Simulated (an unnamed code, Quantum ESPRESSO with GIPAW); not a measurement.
**How far relaxation moves the shieldings of CH2O3**

Aim: relax the atoms of CH2O3 and see how far that moves its NMR shieldings.

Program: Quantum ESPRESSO with GIPAW 8.0dev (patched build). Level of theory: DFT, PBEsol, plane-wave PAW (pslibrary 1.0.0 recipes), relaxation. Results are calculated unless marked as measured.

**1. Starting point**

The structure is orthorhombic, space group Cmcm (No. 63). Conventional cell: a = 5.865 Å, b = 6.280 Å, c = 6.550 Å, α = 90.00°, β = 90.00°, γ = 90.00°. O has 1 H at 1.01 Å and 1 C at 1.30 Å nearest. Nearest to O lie 1 C at 1.26 Å. Nearest to C lie 3 O at 1.26 to 1.30 Å. H has 1 O at 1.01 Å nearest. Farther neighbours and most contacts between anions are not listed.

**2. Relaxing the atoms**

The free atoms are relaxed at fixed cell.

relax.in reads:

```
&control
  calculation = 'relax'
  prefix = 'x'
  outdir = './tmp/'
  pseudo_dir = './'
  nstep = 50
  forc_conv_thr = 6.0d-04
  etot_conv_thr = 1.0d-05
/
&system
  ibrav = 0
  nat = 12
  ntyp = 3
  ecutwfc = 50
  ecutrho = 330
  nbnd = 24
/
&electrons
  conv_thr = 1.0d-08
  mixing_beta = 0.7
  electron_maxstep = 100
/
&ions
/
ATOMIC_SPECIES
  O 15.999 O.pbesol-n-kjpaw_psl.1.0.0-gipaw.UPF
  C 12.011 C.pbesol-n-kjpaw_psl.1.0.0-gipaw.UPF
  H 1.008 H.pbesol-kjpaw_psl.1.0.0-gipaw.UPF
CELL_PARAMETERS angstrom
  2.93265474 -3.13985607 0.00000000
  2.93265474 3.13985607 0.00000000
  0.00000000 0.00000000 6.55009852
ATOMIC_POSITIONS crystal
  O 0.76800343 0.23199657 0.58433840
  O 0.76800343 0.23199657 0.91566160
  O 0.23199657 0.76800343 0.08433840
  O 0.23199657 0.76800343 0.41566160
  O 0.45320305 0.54679695 0.75000000
  O 0.54679695 0.45320305 0.25000000
  C 0.65333655 0.34666345 0.75000000
  C 0.34666345 0.65333655 0.25000000
  H 0.67608221 0.32391779 0.45818122
  H 0.67608221 0.32391779 0.04181878
  H 0.32391779 0.67608221 0.95818122
  H 0.32391779 0.67608221 0.54181878
K_POINTS automatic
  3 3 2 0 0 0
```

Launch:

```bash
> mpirun -np 4 pw.x -nk 4 -in relax.in > relax.out
```

The log of the run:

```text
using ibrav=0 with symmetry is DISCOURAGED, use correct ibrav instead

     bravais-lattice index     =            0
     lattice parameter (alat)  =       8.1190  a.u.
     unit-cell volume          =     814.0388 (a.u.)^3
     number of atoms/cell      =           12
     number of atomic types    =            3
     number of electrons       =        48.00
     number of Kohn-Sham states=           24
     kinetic-energy cutoff     =      50.0000  Ry
     charge density cutoff     =     330.0000  Ry
     scf convergence threshold =      1.0E-08
     mixing beta               =       0.7000
     number of iterations used =            8  plain     mixing
     energy convergence thresh.=      1.0E-05
     force convergence thresh. =      6.0E-04
     Exchange-correlation= SLA-PW-PSX-PSC
                           (   1   4  10   8   0   0   0)
     nstep                     =           50

     celldm(1)=   8.119043  celldm(2)=   0.000000  celldm(3)=   0.000000
     celldm(4)=   0.000000  celldm(5)=   0.000000  celldm(6)=   0.000000

     crystal axes: (cart. coord. in units of alat)
               a(1) = (   0.682582  -0.730809   0.000000 )
               a(2) = (   0.682582   0.730809   0.000000 )
               a(3) = (   0.000000   0.000000   1.524551 )

     reciprocal axes: (cart. coord. in units 2 pi/alat)
               b(1) = (  0.732512 -0.684173  0.000000 )
               b(2) = (  0.732512  0.684173 -0.000000 )
               b(3) = ( -0.000000  0.000000  0.655931 )

     PseudoPot. # 1 for O  read from file:
     ./O.pbesol-n-kjpaw_psl.1.0.0-gipaw.UPF

     PseudoPot. # 2 for C  read from file:
     ./C.pbesol-n-kjpaw_psl.1.0.0-gipaw.UPF

     PseudoPot. # 3 for H  read from file:
     ./H.pbesol-kjpaw_psl.1.0.0-gipaw.UPF

     atomic species   valence    mass     pseudopotential
     O                 6.00    15.99900     O ( 1.00)
     C                 4.00    12.01100     C ( 1.00)
     H                 1.00     1.00800     H ( 1.00)

      8 Sym. Ops., with inversion, found ( 4 have fractional translation)

   Cartesian axes

     site n.     atom                  positions (alat units)
         1        O      tau(   1) = (   0.6825822  -0.3917185   0.8908535  )
         2        O      tau(   2) = (   0.6825822  -0.3917185   1.3959725  )
         3        O      tau(   3) = (   0.6825822   0.3917185   0.1285782  )
         4        O      tau(   4) = (   0.6825822   0.3917185   0.6336972  )
         5        O      tau(   5) = (   0.6825822   0.0683992   1.1434130  )
         6        O      tau(   6) = (   0.6825822  -0.0683992   0.3811377  )
         7        C      tau(   7) = (   0.6825822  -0.2241194   1.1434130  )
         8        C      tau(   8) = (   0.6825822   0.2241194   0.3811377  )
         9        H      tau(   9) = (   0.6825822  -0.2573649   0.6985205  )
        10        H      tau(  10) = (   0.6825822  -0.2573649   0.0637548  )
        11        H      tau(  11) = (   0.6825822   0.2573649   1.4607958  )
        12        H      tau(  12) = (   0.6825822   0.2573649   0.8260302  )

     number of k points=     8
                       cart. coord. in units 2pi/alat
        k(    1) = (   0.0000000   0.0000000   0.0000000), wk =   0.1111111
        k(    2) = (   0.0000000   0.0000000  -0.3279655), wk =   0.1111111
        k(    3) = (   0.2441708   0.2280578   0.0000000), wk =   0.4444444
        k(    4) = (   0.2441708   0.2280578  -0.3279655), wk =   0.4444444
        k(    5) = (   0.4883417   0.0000000   0.0000000), wk =   0.2222222
        k(    6) = (   0.4883417   0.0000000  -0.3279655), wk =   0.2222222
        k(    7) = (  -0.0000000  -0.4561156   0.0000000), wk =   0.2222222
        k(    8) = (  -0.0000000  -0.4561156  -0.3279655), wk =   0.2222222

     Dense  grid:    82397 G-vectors     FFT dimensions: (  48,  48,  72)

     Smooth grid:    38909 G-vectors     FFT dimensions: (  40,  40,  60)

     Check: negative core charge=   -0.000007

     Initial potential from superposition of free atoms

     starting charge      47.9999, renormalised to      48.0000
     Starting wfcs are   36 randomized atomic wfcs

     Self-consistent Calculation

     iteration #  1     ecut=    50.00 Ry     beta= 0.70
     Davidson diagonalization with overlap
     ethr =  1.00E-02,  avg # of iterations =  2.0

     total energy              =    -287.00967796 Ry
     estimated scf accuracy    <       1.48734231 Ry

     iteration #  2     ecut=    50.00 Ry     beta= 0.70
     Davidson diagonalization with overlap
     ethr =  3.10E-03,  avg # of iterations =  7.2

     total energy              =    -287.84636967 Ry
     estimated scf accuracy    <       0.54692318 Ry

     iteration #  3     ecut=    50.00 Ry     beta= 0.70
     Davidson diagonalization with overlap
     ethr =  1.14E-03,  avg # of iterations =  4.4

     total energy              =    -287.87267647 Ry
     estimated scf accuracy    <       0.14015711 Ry

     iteration #  4     ecut=    50.00 Ry     beta= 0.70
     Davidson diagonalization with overlap
     ethr =  2.92E-04,  avg # of iterations =  7.5

     total energy              =    -287.98798695 Ry
     estimated scf accuracy    <       0.04991979 Ry

     iteration #  5     ecut=    50.00 Ry     beta= 0.70
     Davidson diagonalization with overlap
[...]
estimated scf accuracy    <       0.01028253 Ry

     [... 171 further iterations ...]
[...]
End of self-consistent calculation
     [one-electron energies left out]

!    total energy              =    -288.01395942 Ry
     total all-electron energy =     -1056.746105 Ry
[...]
The total energy is the sum of the following terms:
     one-electron contribution =    -152.17618773 Ry
     hartree contribution      =      96.31975552 Ry
     xc contribution           =     -56.05491640 Ry
     ewald contribution        =    -109.24708527 Ry
     one-center paw contrib.   =     -66.85552555 Ry

     convergence has been achieved in   7 iterations

     Forces acting on atoms (cartesian axes, Ry/au):

     atom    1 type  1   force =    -0.00000000    0.00016846   -0.00057310
     atom    2 type  1   force =    -0.00000000    0.00016846    0.00057310
     atom    3 type  1   force =     0.00000000   -0.00016846   -0.00057310
     atom    4 type  1   force =     0.00000000   -0.00016846    0.00057310
     atom    5 type  1   force =     0.00000000   -0.00017256    0.00000000
     atom    6 type  1   force =    -0.00000000    0.00017256    0.00000000
     atom    7 type  2   force =    -0.00000000    0.00105441    0.00000000
     atom    8 type  2   force =     0.00000000   -0.00105441   -0.00000000
     atom    9 type  3   force =     0.00000000   -0.00066038   -0.00010969
     atom   10 type  3   force =    -0.00000000   -0.00066038    0.00010969
[...]
Total force =     0.002346     Total SCF correction =     0.000023
     Energy error            =      5.8E-06 Ry
     Gradient error          =      1.1E-03 Ry/Bohr

     number of scf cycles    =  12
     number of bfgs steps    =  11

     energy             old  =    -288.0139536636 Ry
     energy             new  =    -288.0139594218 Ry

     CASE: energy            _new < energy            _old

     new trust radius        =       0.0010851892 bohr
     new conv_thr            =            1.0E-10 Ry

ATOMIC_POSITIONS (crystal)
O                0.7634405336        0.2365594664        0.5837790391
O                0.7634405336        0.2365594664        0.9162209609
O                0.2365594664        0.7634405336        0.0837790391
O                0.2365594664        0.7634405336        0.4162209609
O                0.4485010326        0.5514989674        0.7500000000
O                0.5514989674        0.4485010326        0.2500000000
C                0.6504172524        0.3495827476        0.7500000000
C                0.3495827476        0.6504172524        0.2500000000
H                0.6699997820        0.3300002180        0.4534742943
H                0.6699997820        0.3300002180        0.0465257057
[...]
XML data file
     NEW-OLD atomic charge density approx. for the potential

     Check: negative core charge=   -0.000007

     Self-consistent Calculation

[...]
Threshold (ethr) on eigenvalues was too large:
     Diagonalizing with lowered threshold

[...]
total energy              =    -288.01396311 Ry
[...]
iteration #  5     ecut=    50.00 Ry     beta= 0.70
     Davidson diagonalization with overlap
     ethr =  4.03E-11,  avg # of iterations =  8.2

     total energy              =    -288.01396312 Ry
     estimated scf accuracy    <          4.4E-09 Ry

     iteration #  6     ecut=    50.00 Ry     beta= 0.70
     Davidson diagonalization with overlap
     ethr =  9.23E-12,  avg # of iterations =  7.9

     total energy              =    -288.01396313 Ry
     estimated scf accuracy    <          1.4E-09 Ry

     iteration #  7     ecut=    50.00 Ry     beta= 0.70
     Davidson diagonalization with overlap
     ethr =  2.90E-12,  avg # of iterations =  6.9

     total energy              =    -288.01396313 Ry
     estimated scf accuracy    <          2.6E-10 Ry

     iteration #  8     ecut=    50.00 Ry     beta= 0.70
     Davidson diagonalization with overlap
     ethr =  5.49E-13,  avg # of iterations =  5.4

     total energy              =    -288.01396313 Ry
     estimated scf accuracy    <          2.7E-10 Ry

     iteration #  9     ecut=    50.00 Ry     beta= 0.70
     Davidson diagonalization with overlap
     ethr =  5.49E-13,  avg # of iterations =  5.6

     End of self-consistent calculation
     [one-electron energies left out]

!    total energy              =    -288.01396313 Ry
     total all-electron energy =     -1056.746108 Ry
     estimated scf accuracy    <          2.2E-12 Ry

     The total energy is the sum of the following terms:
     one-electron contribution =    -152.17857950 Ry
     hartree contribution      =      96.32077848 Ry
     xc contribution           =     -56.05550553 Ry
     ewald contribution        =    -109.24514953 Ry
     one-center paw contrib.   =     -66.85550705 Ry

     convergence has been achieved in   9 iterations

     Forces acting on atoms (cartesian axes, Ry/au):

[...]
atom    8 type  2   force =    -0.00000000   -0.00028717   -0.00000000
     atom    9 type  3   force =    -0.00000000   -0.00038913   -0.00025383
     atom   10 type  3   force =     0.00000000   -0.00038913    0.00025383
     atom   11 type  3   force =     0.00000000    0.00038913   -0.00025383
     atom   12 type  3   force =    -0.00000000    0.00038913    0.00025383

     Total force =     0.001053     Total SCF correction =     0.000003
     Energy error            =      3.7E-06 Ry
     Gradient error          =      3.9E-04 Ry/Bohr

     bfgs converged in  13 scf cycles and  12 bfgs steps
     (criteria: energy <  1.0E-05 Ry, force <  6.0E-04 Ry/Bohr)

     End of BFGS Geometry Optimization

     Final energy             =    -288.0139631269 Ry

     File ./tmp/x.bfgs deleted, as requested
Begin final coordinates

ATOMIC_POSITIONS (crystal)
[...]
C                0.3495827476        0.6504172524        0.2500000000
H                0.6699997820        0.3300002180        0.4534742943
H                0.6699997820        0.3300002180        0.0465257057
H                0.3300002180        0.6699997820        0.9534742943
H                0.3300002180        0.6699997820        0.5465257057
End final coordinates

     XML data file, charge density, pseudopotentials, collected wavefunctions

   JOB DONE.
```

Wall time 5.2 min (4 MPI ranks of Arm Neoverse N1, shared host); peak memory 0.43 GiB; 21 min of CPU time.

The steps of the relaxation:

```
step  energy less that of the first step (eV)  largest force (eV/Å)
   1                                   0.0000                0.6089
   2                                  -0.0170                0.4755
   3                                  -0.0243                0.1405
   4                                  -0.0280                0.1287
   5                                  -0.0307                0.1416
   6                                  -0.0318                0.1258
   7                                  -0.0329                0.0865
   8                                  -0.0340                0.0680
   9                                  -0.0355                0.0863
  10                                  -0.0371                0.0853
  11                                  -0.0381                0.0480
  12                                  -0.0381                0.0271
  13                                  -0.0382                0.0119
```

The atoms that moved most (Å):

```
atom     dx      dy      dz  length
 H10  0.000   0.038   0.031   0.049
 H12  0.000  -0.038   0.031   0.049
  H9  0.000   0.038  -0.031   0.049
 H11  0.000  -0.038  -0.031   0.049
  O6  0.000  -0.030   0.000   0.030
  O5  0.000   0.030   0.000   0.030
  O1  0.000   0.029  -0.004   0.029
  O2  0.000   0.029   0.004   0.029
```

Final coordinates:

```cif
data_structure
_symmetry_space_group_name_H-M 'P 1'
_symmetry_Int_Tables_number 1
_cell_length_a 4.2964
_cell_length_b 4.2964
_cell_length_c 6.5501
_cell_angle_alpha 90.000
_cell_angle_beta 90.000
_cell_angle_gamma 93.908
_cell_volume 120.63
loop_
_atom_site_label
_atom_site_type_symbol
_atom_site_fract_x
_atom_site_fract_y
_atom_site_fract_z
_atom_site_occupancy
O1 O 0.76344 0.23656 0.58378 1
O2 O 0.76344 0.23656 0.91622 1
O3 O 0.23656 0.76344 0.08378 1
O4 O 0.23656 0.76344 0.41622 1
O5 O 0.44850 0.55150 0.75000 1
O6 O 0.55150 0.44850 0.25000 1
C7 C 0.65042 0.34958 0.75000 1
C8 C 0.34958 0.65042 0.25000 1
H9 H 0.67000 0.33000 0.45347 1
H10 H 0.67000 0.33000 0.04653 1
H11 H 0.33000 0.67000 0.95347 1
H12 H 0.33000 0.67000 0.54653 1
```

The relaxation ends 3.2 meV an atom lower, with a largest force of 0.012 eV/Å.

**3. Shieldings on the relaxed structure**

The current that a uniform magnetic field induces gives the shielding at each nucleus.

pw.x and gipaw.x (a patched development version of Quantum ESPRESSO), PBEsol, 55 Ry, mesh 4×4×3.

nmr.in reads:

```
&inputgipaw
  job = 'nmr'
  prefix = 'x'
  tmp_dir = './tmp/'
  restart_mode = 'from_scratch'
  verbosity = 'low'
  q_gipaw = 0.01
  spline_ps = .true.
  conv_threshold = 1.0d-11
  use_nmr_macroscopic_shape = .false.
  pawproj(1) = .true.
  pawproj(2) = .true.
  pawproj(3) = .true.
/
```

Launch:

```bash
> mpirun -np 4 gipaw.x -in nmr.in > nmr.out
```

The log of the run:

```text
[banner, memory and clock lines left out]
[a note of our patched build left out]

     Parallelizing q-star over 1 images

     IMPORTANT: XC functional enforced from input :
     Exchange-correlation= PBESOL
                           (   1   4  10   8   0   0   0)
     Any further DFT definition will be discarded
     Please, verify this is what you really want

     Check: negative core charge=   -0.000007
[...]
projs nearly linearly dependent: l=0  n1,n2= 1, 2  s=  0.99970544
[...]
alpha_pv=     44.4140 eV

     spline_ps is .false., expect some extrapolation errors

     q-space interpolation up to    66.00 Rydberg

     GIPAW job: nmr
     NMR macroscopic correction: no
[...]
Computing the magnetic susceptibility     isolve=0    ethr=  0.1000E-10
     Starting from scratch
     k-point #    1 of    14      pool #  1    cpu time:       0.9
[...]
End of magnetic susceptibility calculation

     f-sum rule (1st term):
           -44.8304          0.0000          0.0000
[...]
Atom  3  O   pos: (  0.682582  0.385049  0.127725)  Total sigma:         105.69
[...]
Atom  4  O   pos: (  0.682582  0.385049  0.634550)  Total sigma:         105.69
[...]
Atom  5  O   pos: (  0.682582  0.075272  1.143413)  Total sigma:          60.30
[...]
O       5    anisotropy:    172.18    eta:    0.8450
[...]
Atom  6  O   pos: (  0.682582 -0.075272  0.381138)  Total sigma:          60.30
[...]
Atom  7  C   pos: (  0.682582 -0.219853  1.143413)  Total sigma:           0.29
[...]
C       7    anisotropy:     76.91    eta:    0.7583
[...]
Atom  8  C   pos: (  0.682582  0.219853  0.381138)  Total sigma:           0.29
[...]
Atom  9  H   pos: (  0.682582 -0.248475  0.691345)  Total sigma:           9.24
[...]
H       9    anisotropy:     28.86    eta:    0.1437
[...]
Atom 10  H   pos: (  0.682582 -0.248475  0.070931)  Total sigma:           9.24
[...]
Atom 11  H   pos: (  0.682582  0.248475  1.453620)  Total sigma:           9.24
[...]
Atom 12  H   pos: (  0.682582  0.248475  0.833206)  Total sigma:           9.24
[...]
```

It took 7.4 min on 4 MPI ranks; peak memory 0.34 GiB.

Before and after:

```
site  atom no.  mean bond before (Å)  after (Å)  σ_iso before (ppm)  after (ppm)
O(1)         1                 1.155      1.168               113.8        105.7
O(2)         5                 1.257      1.268                58.3         60.3
   C         7                 1.287      1.289                 1.6          0.3
   H         9                 1.008      1.036               10.77         9.24
```

**4. What came out**

| Item | Value |
| --- | --- |
| σ_iso of O(1) | 105.7 ppm |
| σ_iso of O(2) | 60.3 ppm |
| σ_iso of C | 0.3 ppm |
| σ_iso of H | 9.24 ppm |

In words: The largest change of shielding is -8.1 ppm, on O(1). The largest move of an atom is 0.049 Å in the cell's frame. Hydrogen's values are less sure: spans of ¹H carry errors of some ppm on PAW files, the bulk susceptibility matters on its narrow scale, and it is treated as a fixed classical nucleus at 0 K. In PBE checks against another PAW code, field gradients made this way came out (cores as stored) 4 to 9 % larger on O (three silicas and corundum) and 6 % smaller on Al (corundum alone). This build of gipaw.x prints that it is not audited and that its numbers are no references by themselves. The session's other runs are not shown; 0 of its 14 runs failed.

[Banner, clock, file and message-heading lines were taken out of the pw.x and gipaw.x logs.]

[Logs are printed without paths, hosts, clocks, repeated set-up lines and the standing remarks that a program may print on its own settings, such as how far it seeks lower states.]

[Hosts, paths, dates, database ids (printed as entryN), source tags and the programs' standing remarks are cut or masked in the printed files.]
